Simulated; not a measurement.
# Bands, cutoff and cost in G0W0 for SiS2 (layers cut from the bulk crystal)

Wanted: a G0W0 gap for SiS2 (layers cut from the bulk crystal) that is converged in bands and cutoff, or an estimate of the limit.

Calculated with an electronic-structure code; G0W0 on PBE, plane waves, PAW; PAW set soft_1.

### Step 1. Starting point

The cell holds 12 atoms: 8 S and 4 Si. Its edges and angles: a = 7.683 Å, b = 5.859 Å, c = 29.500 Å, α = 90.0°, β = 90.0°, γ = 90.0°. It derives from SiS2. Vacuum lies along c.

The structure was relaxed with PBE-D3(BJ). The runs that relaxed it are not among those shown. The Coulomb interaction is cut off across the vacuum.

### Step 2. 149 empty bands, screening to 13.5 eV

Now the one-shot GW correction: screening in the RPA, then the self-energy of the levels asked for. This step takes PAW set soft_1 files.

input.yaml reads:

```yaml
crystal:
  lattice:
    - [7.6832864117, 0.0, 0.0]
    - [0.0, 5.8594174778, 0.0]
    - [0.0, 0.0, 29.5]
  atoms:
    - { symbol: S, position: [0.6381132461, 0.0111577225, 0.4465568586] }
    - { symbol: S, position: [0.8618867539, 0.5111577225, 0.4465568586] }
    - { symbol: S, position: [0.1117276746, 0.9868682751, 0.4538040916] }
    - { symbol: S, position: [0.3882723254, 0.4868682751, 0.4538040916] }
    - { symbol: Si, position: [0.864250612, 0.8502751784, 0.4741294159] }
    - { symbol: Si, position: [0.635749388, 0.3502751784, 0.4741294159] }
    - { symbol: Si, position: [0.364250612, 0.5209850416, 0.5258705841] }
    - { symbol: Si, position: [0.135749388, 0.0209850416, 0.5258705841] }
    - { symbol: S, position: [0.8882723254, 0.8843919449, 0.5461959084] }
    - { symbol: S, position: [0.6117276746, 0.3843919449, 0.5461959084] }
    - { symbol: S, position: [0.1381132461, 0.3601024975, 0.5534431414] }
    - { symbol: S, position: [0.3618867539, 0.8601024975, 0.5534431414] }
  periodic: [true, true, false]
kpoints:
  mp_grid: { grid: [2, 2, 1] }
hamiltonian:
  xc: pbe
  pseudopotentials: { kind: paw, paw: { folder: soft_1 } }
scf:
  occupations: { method: fixed }
gw:
  n_empty_bands: 149
  ecut_chi: 13.5
  qp_bands: [v4, c4]
  qp_kpoints: band_edges
  screening: { model: contour_deformation }
```

Command:

```sh
$ dft run input.yaml --threads 4 --pin off --max-ram 17510MiB --backend cpu --events-out ev --progress --plain --runs-dir out
```

Numbers of over 12 decimals in the logs are rounded to 6 here.

Log:

```text
Engine: dft, aarch64-unknown-linux-gnu
Pseudopotentials: kind: paw
Pseudopotential: S, paw, valence charge 6, recommended cutoff 420 eV (normal), soft_1/S.paw
Pseudopotential: Si, paw, valence charge 4, recommended cutoff 420 eV (normal), soft_1/Si.paw
Functional definition: PBE
  parameter kappa = 0.804
  parameter beta = 0.066725
  exchange = pbe_x(kappa = kappa, mu = beta*pi^2/3)
  correlation = pbe_c(beta = beta)
Crystal: 12 atoms, lattice volume = 1328.078 Å³
Basis set: ecut = 420 eV, 25893 PW (Γ)
Bands: 44, of which v1, the nominal top of the filled ones, is band 32 counted from 1 (31 counted from 0)
Symmetry: 4 space group operations
Space group: P21/c (ITA 14), of the structure as read, at distance tolerance 1.1e-4 Å
k-points: 4
Non-local potential: S, projectors of the file, l = 0: 2, l = 1: 2, l = 2: 1
Non-local potential: Si, projectors of the file, l = 0: 2, l = 1: 2, l = 2: 1
PAW form: soft (Blöchl's): semilocal exchange-correlation on the pseudo side does not see the compensation charge
PAW one-centre angular grid: S, 110 points (default); XC on 64 Gauss nodes
PAW one-centre angular grid: Si, 110 points (default); XC on 64 Gauss nodes
Initial density: superposition of atomic densities (neutral atoms: chi_scale 0, normalization atom)
Initial wavefunctions: pseudopotential atomic-orbital guess
Functional: x = pbe(κ = 0.804, μ = 0.219515), c = pbe(β = 0.066725)
SCF iter   1: F=—  HF=-9769.321732 eV  |F-HF|=—  |Δ(HF+E_count)|=         —  Δρ=2.02e-2  dr2=5.99e0  ethr=3.10e-3  ⟨swp⟩=8.0  Hψ=1042  notcnv=0  defer=35
preconditioner: auto → Resta (q_TF=auto, 1.646 Å⁻¹)  ε∞=1.6  [insulator: Δε(μ)=3.768 eV  Ē_g=10.478 eV  n_scr=100 (ndim 8)  ℏωp=8.2 eV  f_vac=0.750  ε∞_Penn≈1.6  vacuum switching on, ρ_ref=8.0e-3 e/Å³]
SCF iter   2: F=—  HF=-9767.618336 eV  |F-HF|=—  |Δ(HF+E_count)|=    1.70e0  Δρ=8.59e-3  dr2=6.54e-1  ethr=3.10e-3  ⟨swp⟩=3.2  Hψ=387  notcnv=0  defer=36
SCF iter   3: F=—  HF=-9767.543376 eV  |F-HF|=—  |Δ(HF+E_count)|=   7.50e-2  Δρ=2.64e-3  dr2=9.84e-2  ethr=1.02e-3  ⟨swp⟩=3.8  Hψ=348  notcnv=0  defer=40
SCF iter   4: F=—  HF=-9767.537648 eV  |F-HF|=—  |Δ(HF+E_count)|=   5.73e-3  Δρ=8.67e-4  dr2=2.44e-2  ethr=1.54e-4  ⟨swp⟩=4.5  Hψ=372  notcnv=0  defer=40
SCF iter   5: F=—  HF=-9767.532852 eV  |F-HF|=—  |Δ(HF+E_count)|=   4.80e-3  Δρ=1.40e-4  dr2=2.01e-4  ethr=3.81e-5  ⟨swp⟩=3.2  Hψ=289  notcnv=0  defer=40
SCF iter   6: F=—  HF=-9767.533050 eV  |F-HF|=—  |Δ(HF+E_count)|=   1.98e-4  Δρ=6.89e-5  dr2=3.60e-5  ethr=3.15e-7  ⟨swp⟩=3.8  Hψ=493  notcnv=0  defer=40
SCF iter   7: F=—  HF=-9767.533088 eV  |F-HF|=—  |Δ(HF+E_count)|=   3.81e-5  Δρ=1.01e-5  dr2=2.26e-6  ethr=5.62e-8  ⟨swp⟩=2.2  Hψ=306  notcnv=0  defer=40
SCF iter   8: F=—  HF=-9767.533089 eV  |F-HF|=—  |Δ(HF+E_count)|=   3.76e-7  Δρ=3.72e-6  dr2=3.10e-7  ethr=3.52e-9  ⟨swp⟩=3.8  Hψ=383  notcnv=0  defer=40
SCF iter   9: F=-9767.533089 eV  HF=-9767.533089 eV  |F-HF|=1.28e-8  |Δ(HF+E_count)|=   1.70e-8  Δρ=1.38e-6  dr2=2.37e-8  ethr=1.56e-10  ⟨swp⟩=25.8  Hψ=1520  notcnv=0
SCF 1 converged in 9 iterations: F = -9767.533089 eV  dr2 = 2.37e-8
  greatest PAW one-centre occupation: 0.864 electrons in one spin orbital (limit 2), on the S atom at site 9 (counted from 0), in its partial waves of l = 0
NSCF: frozen V_eff on 4 k-points
G₀W₀ screening: q 1/4
[... further progress lines ...]
SCF converged after 9 iterations
Free energy (F): -9767.533089 eV
Harris-Foulkes:  -9767.533089 eV  (|F-HF|=1.28e-8)
Internal energy: -9767.533089 eV  (E = F + TS)
E sigma→0 (E₀):  -9767.533089 eV
Fermi energy:    -6.519867 eV
--- Per-component energies (eV) ---
  E_band       = -745.671280
  E_kinetic    = 1016.459708
  E_local      = -48486.884795  (includes V_loc(G=0)·N_el)
  E_nonlocal   = 363.253550
  E_hartree    = 23649.363049
  E_xc         = -937.844367
  E_vxc        = -853.298263  (∫ρ·V_xc dr)
  E_paw        = -6914.493851  (= ΣΔE_a)
  E_vpaw       = -83.930063  (= ΣTr[D̂ρ^β])
  E_aug_tail   = 0.000137  (compensation charges beyond the density's cutoff)
  E_ewald      = 21542.613480
  E_smearing   = -0.000000  (= −TS)
  E_closure    = 0.000000  (closes the sum)
  Σ components = -9767.533089   (vs F -9767.533089, Δ=0.00e0)
--- Band table (eV) ---
  k-point 0: bands = [... 28 lower, -6.8119, -6.7855, -6.7262, -6.5756, -3.0264, -2.7590, -2.4186, -2.2665, ... 8 higher]
  k-point 1: bands = [... 28 lower, -6.7429, -6.7429, -6.6745, -6.6745, -3.1763, -3.1763, -2.6221, -2.6221, ... 8 higher]
  k-point 2: bands = [... 28 lower, -7.0829, -7.0829, -6.7715, -6.7715, -2.5407, -2.5407, -2.1010, -2.1010, ... 8 higher]
  k-point 3: bands = [... 28 lower, -6.8501, -6.8501, -6.5199, -6.5199, -2.4767, -2.4767, -2.3383, -2.3383, ... 8 higher]
  ° read free of the cell's end (the report's vacuum.weakly_bound_levels)
--- G₀W₀: contour deformation, 5 samples at zero and on the imaginary axis and 1 off it, 4 q-points, 149 empty bands' worth ---
  eigenvalues of the whole cell's RPA ε∞ on this k-mesh (on a slab, of 1 + 4πα/V) = 1.1537, 1.8614, 1.9968; static W/v taken at q = 0 is 0.660094
  bands read: the sum over 181 bands ends inside a degenerate multiplet in 3 slots, whose members it reads at an even weight; the widest, k=1: bands 181 to 182 (counted from 1) at 1/2 each
  gw.qp_kpoints: band_edges: 4 of 4 stored k-points solved, in 1 pass; an edge of the gap read off the rows below is read off those points alone
    ik  band        ε_KS         Σx   Σc(E_QP)       V_xc       Z   E_QP_lin       E_QP  E_QP is
     0    29     -6.8119   -17.9812     2.5919   -14.8283  0.7936    -7.3785    -7.3730  root
     0    30     -6.7855   -17.7173     2.6224   -14.4696  0.7912    -7.4180    -7.4108  root
     0    31     -6.7262   -18.2196     2.4650   -15.3223  0.7995    -7.1616    -7.1585  root
     0    32     -6.5756   -18.0384     2.6119   -14.8779  0.7942    -7.1295    -7.1242  root
     0    33     -3.0264    -7.3949    -2.7625   -11.8536  0.8171    -1.2807    -1.3301  root
     0    34     -2.7590    -7.3554    -2.7520   -11.7411  0.8163    -1.0798    -1.1252  root
     0    35     -2.4186    -8.7983    -2.9206   -13.6629  0.8127    -0.3996    -0.4747  root
     0    36     -2.2665    -8.5169    -2.8735   -13.2175  0.8203    -0.3779    -0.4394  root
     1    29     -6.7429   -17.8751     2.6438   -14.6415  0.7921    -7.3390    -7.3327  root
     1    30     -6.7429   -17.8751     2.6438   -14.6415  0.7921    -7.3390    -7.3327  root
     1    31     -6.6745   -17.9892     2.6042   -14.8206  0.7931    -7.2446    -7.2389  root
     1    32     -6.6745   -17.9892     2.6042   -14.8206  0.7931    -7.2446    -7.2389  root
     1    33     -3.1763    -7.4778    -2.8090   -12.0020  0.8173    -1.4122    -1.4611  root
     1    34     -3.1763    -7.4778    -2.8090   -12.0020  0.8173    -1.4122    -1.4611  root
     1    35     -2.6221    -8.4416    -2.7936   -13.0781  0.8147    -0.7153    -0.7792  root
     1    36     -2.6221    -8.4416    -2.7936   -13.0781  0.8147    -0.7153    -0.7792  root
     2    29     -7.0829   -17.6953     2.6149   -14.5142  0.7908    -7.6551    -7.6492  root
     2    30     -7.0829   -17.6953     2.6149   -14.5142  0.7908    -7.6551    -7.6492  root
     2    31     -6.7715   -17.6412     2.6066   -14.4151  0.7907    -7.3980    -7.3909  root
     2    32     -6.7715   -17.6412     2.6066   -14.4151  0.7907    -7.3980    -7.3909  root
     2    33     -2.5407    -7.8026    -2.8511   -12.4635  0.8139    -0.6693    -0.7309  root
     2    34     -2.5407    -7.8026    -2.8511   -12.4635  0.8139    -0.6693    -0.7309  root
     2    35     -2.1010    -8.9374    -2.9246   -13.8610  0.8106    -0.0175    -0.1022  root
     2    36     -2.1010    -8.9374    -2.9246   -13.8610  0.8106    -0.0175    -0.1022  root
     3    29     -6.8501   -17.8566     2.6084   -14.6752  0.7927    -7.4289    -7.4230  root
     3    30     -6.8501   -17.8566     2.6084   -14.6752  0.7927    -7.4289    -7.4230  root
     3    31     -6.5199   -17.9915     2.5988   -14.8204  0.7942    -7.0980    -7.0922  root
     3    32     -6.5199   -17.9915     2.5988   -14.8204  0.7942    -7.0980    -7.0922  root
     3    33     -2.4767    -8.6248    -2.8454   -13.3881  0.8131    -0.4852    -0.5587  root
     3    34     -2.4767    -8.6248    -2.8454   -13.3881  0.8131    -0.4852    -0.5587  root
     3    35     -2.3383    -8.1382    -2.9459   -13.0160  0.8131    -0.3331    -0.4064  root
     3    36     -2.3383    -8.1382    -2.9459   -13.0160  0.8131    -0.3331    -0.4064  root
```

The job ended after 52 s (4 threads of Arm Neoverse V1, shared host; peak memory 2.7 GiB; 3.4 min of CPU time).

Numbers from this step:

```yaml
bands_summed: 181
plane_waves_in_the_screening_matrix: 147
q_points_in_the_mesh: 4
g0w0_gap_on_the_mesh: 5.631 eV
k_of_the_valence_top: -0.5, -0.5, 0
k_of_the_conduction_bottom: 0, -0.5, 0
starting_gap_on_the_mesh: 3.344 eV
z_at_the_valence_top: 0.7942
z_at_the_conduction_bottom: 0.8173
least_direct_g0w0_gap_on_the_computed_points: 5.778 eV
```

The gap on the mesh goes from 3.34 eV to 5.63 eV, a correction of +2.29 eV. Between the two edge states, bare exchange in place of the xc potential would open the gap by 7.70 eV, and correlation takes back 5.41 eV.

### Step 3. 423 empty bands, screening to 27 eV

Bands and screening cutoff are moved together, since each hides the error of the other.

input.yaml, as its differences from that of step 2:

```diff
@@ -27,4 +27,4 @@
 gw:
-  n_empty_bands: 149
-  ecut_chi: 13.5
+  n_empty_bands: 423
+  ecut_chi: 27.0
   qp_bands: [v4, c4]
```

Log:

```text
[...]
Crystal: 12 atoms, lattice volume = 1328.078 Å³
Basis set: ecut = 420 eV, 25893 PW (Γ)
Bands: 44, of which v1, the nominal top of the filled ones, is band 32 counted from 1 (31 counted from 0)
[... 1 set-up line as in the run before ...]
[...]
k-points: 4
[...]
SCF iter   1: F=—  HF=-9769.321732 eV  |F-HF|=—  |Δ(HF+E_count)|=         —  Δρ=2.02e-2  dr2=5.99e0  ethr=3.10e-3  ⟨swp⟩=8.0  Hψ=1042  notcnv=0  defer=35
[...]
SCF iter   9: F=-9767.533089 eV  HF=-9767.533089 eV  |F-HF|=1.28e-8  |Δ(HF+E_count)|=   1.70e-8  Δρ=1.38e-6  dr2=2.37e-8  ethr=1.56e-10  ⟨swp⟩=25.8  Hψ=1520  notcnv=0
SCF 1 converged in 9 iterations: F = -9767.533089 eV  dr2 = 2.37e-8
[...]
NSCF: frozen V_eff on 4 k-points
G₀W₀ screening: q 1/4
[... further progress lines ...]
SCF converged after 9 iterations
Free energy (F): -9767.533089 eV
[...]
Internal energy: -9767.533089 eV  (E = F + TS)
E sigma→0 (E₀):  -9767.533089 eV
Fermi energy:    -6.519867 eV
[...]
--- Band table (eV) ---
  k-point 0: bands = [... 28 lower, -6.8119, -6.7855, -6.7262, -6.5756, -3.0264, -2.7590, -2.4186, -2.2665, ... 8 higher]
  k-point 1: bands = [... 28 lower, -6.7429, -6.7429, -6.6745, -6.6745, -3.1763, -3.1763, -2.6221, -2.6221, ... 8 higher]
  k-point 2: bands = [... 28 lower, -7.0829, -7.0829, -6.7715, -6.7715, -2.5407, -2.5407, -2.1010, -2.1010, ... 8 higher]
  k-point 3: bands = [... 28 lower, -6.8501, -6.8501, -6.5199, -6.5199, -2.4767, -2.4767, -2.3383, -2.3383, ... 8 higher]
  ° read free of the cell's end (the report's vacuum.weakly_bound_levels)
[...]
0    29     -6.8119   -17.9812     2.4772   -14.8283  0.7779    -7.4957    -7.4877  root
     0    30     -6.7855   -17.7173     2.5190   -14.4696  0.7759    -7.5240    -7.5142  root
     0    31     -6.7262   -18.2196     2.3224   -15.3223  0.7833    -7.3064    -7.3011  root
     0    32     -6.5756   -18.0384     2.5035   -14.8779  0.7778    -7.2401    -7.2326  root
     0    33     -3.0264    -7.3949    -3.0247   -11.8536  0.8068    -1.5591    -1.5923  root
     0    34     -2.7590    -7.3554    -2.9869   -11.7411  0.8058    -1.3286    -1.3602  root
     0    35     -2.4186    -8.7983    -3.2226   -13.6629  0.8003    -0.7274    -0.7768  root
     0    36     -2.2665    -8.5169    -3.1991   -13.2175  0.8099    -0.7265    -0.7651  root
[...]
3    33     -2.4767    -8.6248    -3.1216   -13.3881  0.8006    -0.7850    -0.8349  root
     3    34     -2.4767    -8.6248    -3.1216   -13.3881  0.8006    -0.7850    -0.8349  root
     3    35     -2.3383    -8.1382    -3.2780   -13.0160  0.8005    -0.6918    -0.7384  root
     3    36     -2.3383    -8.1382    -3.2780   -13.0160  0.8005    -0.6918    -0.7384  root
```

It took 2.6 min on 4 threads; peak memory 6.6 GiB; 10 min of CPU time.

Numbers from this step:

* bands summed: 455
* plane waves in the screening matrix: 407
* q-points in the mesh: 4
* G0W0 gap on the mesh: 5.446 eV
* k of the valence top: -0.5, -0.5, 0
* k of the conduction bottom: 0, -0.5, 0
* starting gap on the mesh: 3.344 eV
* Z at the valence top: 0.7780
* Z at the conduction bottom: 0.8066
* least direct G0W0 gap on the computed points: 5.599 eV

Against the run with 2×2×1 mesh, 149 empty bands, screening to 13.5 eV, PAW set soft_1 files, the gap moves by −0.18 eV.

### Step 4. 910 empty bands, screening to 45 eV

input.yaml, as its differences from that of step 3:

```diff
@@ -26,5 +26,6 @@
   occupations: { method: fixed }
+  convergence: { dr2_threshold: 1.0e-10 }
 gw:
-  n_empty_bands: 423
-  ecut_chi: 27.0
+  n_empty_bands: 910
+  ecut_chi: 45.0
   qp_bands: [v4, c4]
```

Log:

```text
[...]
Crystal: 12 atoms, lattice volume = 1328.078 Å³
Basis set: ecut = 420 eV, 25893 PW (Γ)
Bands: 44, of which v1, the nominal top of the filled ones, is band 32 counted from 1 (31 counted from 0)
[... 1 set-up line as in the run before ...]
[...]
k-points: 4
[...]
3    32     -6.5199   -17.9915     2.3083   -14.8204  0.7689    -7.3959    -7.3827  root *
     3    33     -2.4768    -8.6248    -3.3252   -13.3881  0.7926    -1.0021    -1.0385  root *
     3    34     -2.4768    -8.6248    -3.3252   -13.3881  0.7926    -1.0021    -1.0385  root *
     3    35     -2.3383    -8.1382    -3.5023   -13.0160  0.7928    -0.9300    -0.9629  root *
     3    36     -2.3383    -8.1382    -3.5023   -13.0160  0.7928    -0.9300    -0.9629  root *
[key lines of the parts left out:]
SCF converged after 11 iterations
Free energy (F): -9767.533089 eV
Fermi energy:    -6.519902 eV
```

It took 9.9 min on 4 threads; peak memory 12 GiB; 39 min of CPU time.

Numbers from this step:

```yaml
bands_summed: 942
plane_waves_in_the_screening_matrix: 923
g0w0_gap_on_the_mesh: 5.436 eV
k_of_the_valence_top: -0.5, -0.5, 0
k_of_the_conduction_bottom: 0, -0.5, 0
starting_gap_on_the_mesh: 3.344 eV
least_direct_g0w0_gap_on_the_computed_points: 5.590 eV
```

Against the run with 2×2×1 mesh, 423 empty bands, screening to 27 eV, PAW set soft_1 files, the gap moves by −0.010 eV.

### Step 5. Changing the k mesh: 4×4×1 mesh, 423 empty bands, screening to 27 eV, PAW set soft_1 files

Only the mesh changes. It samples the long-range screening, which converges on its own terms. Bands and cutoff differ from the step before, so it is read against an earlier run that matches them.

input.yaml, as its differences from that of step 4:

```diff
@@ -20,3 +20,3 @@
 kpoints:
-  mp_grid: { grid: [2, 2, 1] }
+  mp_grid: { grid: [4, 4, 1] }
 hamiltonian:
@@ -26,6 +26,5 @@
   occupations: { method: fixed }
-  convergence: { dr2_threshold: 1.0e-10 }
 gw:
-  n_empty_bands: 910
-  ecut_chi: 45.0
+  n_empty_bands: 423
+  ecut_chi: 27.0
   qp_bands: [v4, c4]
```

Log:

```text
[...]
Crystal: 12 atoms, lattice volume = 1328.078 Å³
Basis set: ecut = 420 eV, 25893 PW (Γ)
Bands: 44, of which v1, the nominal top of the filled ones, is band 32 counted from 1 (31 counted from 0)
[... 1 set-up line as in the run before ...]
[...]
k-points: 9 of 16
[...]
0    36     -2.2685    -8.5876    -3.1045   -13.2182  0.8149    -0.7061    -0.7424  root
[...]
8    33     -2.4791    -8.6211    -3.0808   -13.3913  0.8039    -0.7397    -0.7896  root
     8    34     -2.4791    -8.6211    -3.0808   -13.3913  0.8039    -0.7397    -0.7896  root
     8    35     -2.3399    -8.1977    -3.1912   -13.0164  0.8054    -0.6684    -0.7124  root
     8    36     -2.3399    -8.1977    -3.1912   -13.0164  0.8054    -0.6684    -0.7124  root
[key lines of the parts left out:]
SCF converged after 9 iterations
Free energy (F): -9767.573279 eV
Fermi energy:    -6.523981 eV
```

The job ended after 7.9 min (4 threads; peak memory 6.9 GiB; 31 min of CPU time).

This step gave:

| Quantity | Value |
| --- | --- |
| bands summed | 455 |
| plane waves in the screening matrix | 407 |
| G0W0 gap on the mesh | 5.491 eV |
| k of the valence top | -0.5, 0.25, 0 |
| k of the conduction bottom | 0, -0.5, 0 |
| starting gap on the mesh | 3.346 eV |
| least direct G0W0 gap on the computed points | 5.650 eV |

Against the run with 2×2×1 mesh, 423 empty bands, screening to 27 eV, PAW set soft_1 files, the gap moves by +0.04 eV. A band edge is found at another k point on this mesh.

### Step 6. The runs together

Times are wall times on 4 threads of Arm Neoverse V1, shared host, good to a factor of about two.

```csv
mesh,files,frequency,bands summed,cutoff (eV),start (eV),G0W0 (eV),time,host memory (GiB)
2×2×1,PAW set soft_1,contour deformation,181,13.5,3.344,5.631,52 s,2.7
2×2×1,PAW set soft_1,contour deformation,455,27,3.344,5.446,2.6 min,6.6
2×2×1,PAW set soft_1,contour deformation,942,45,3.344,5.436,9.9 min,12
4×4×1,PAW set soft_1,contour deformation,455,27,3.346,5.491,7.9 min,6.9
```

The parts of the quasiparticle energy at the two band edges (eV; QP = start + Σx + Σc − Vxc):

```csv
run,edge,start,Σx,Σc,Vxc,Z,QP
181 bands,valence top,-6.52,-17.99,2.60,-14.82,0.79,-7.09
181 bands,conduction bottom,-3.18,-7.48,-2.81,-12.00,0.82,-1.46
455 bands,valence top,-6.52,-17.99,2.50,-14.82,0.78,-7.20
455 bands,conduction bottom,-3.18,-7.48,-3.10,-12.00,0.81,-1.75
942 bands,valence top,-6.52,-17.99,2.31,-14.82,0.77,-7.38
942 bands,conduction bottom,-3.18,-7.48,-3.29,-12.00,0.80,-1.95
```

### Step 7. Outcome

```yaml
181_bands_13p5_ev: 5.631 eV
455_bands_27_ev: 5.446 eV
942_bands_45_ev: 5.436 eV
estimated_limit_in_bands_and_cutoff: 5.43 eV
mesh_and_start: 2×2×1, PBE
```

A line in one over the bands through the two highest rungs gives 5.43 eV, −0.01 eV from the top rung; the pair below gives 5.32 eV, so the series converges faster than that law. The rungs stand 0.20 eV (181 bands), 0.02 eV (455 bands) and 0.01 eV (942 bands) from it. From 181 to 942 bands the gap moves by −0.19 eV while the time grows 11-fold. Σc changes by −0.29 eV at the valence top and −0.49 eV at the conduction bottom, so the levels themselves move more than the gap between them. On the 4×4×1 mesh in place of 2×2×1 the gap differs by +0.04 eV, of which +0.002 eV is already in the start. The cheapest rung within 0.1 eV of this estimate is that with 455 bands (2.6 min). The 2×2×1 mesh misses a band edge: over a band path and its finer mesh (run apart) the PBE gap is 3.29 eV, so the G0W0 gap over the zone may lie about 0.06 eV below its value on the mesh. Mesh or cutoff lie under what a gap needs, so these runs test behaviour and cost; their gaps are not to be quoted. The mesh in the plane is coarse for a sheet; gap and any exciton binding can still move on denser ones.

[Paths, hosts, dates, memory and timing lines, banners, echoed tables and standing remarks are left out of the program output.]

[Logs are printed without paths, hosts, clocks, repeated set-up lines and the standing remarks that a program may print on its own settings, such as how far it seeks lower states.]

[Runs of the session that timed out or met a known fault of the program may be left out.]

[Cells called generated may have been cut or substituted from an entry of the Crystallography Open Database or the Materials Project.]

[Hosts, paths, dates, database ids (printed as entryN), source tags and the programs' standing remarks are cut or masked in the printed files.]
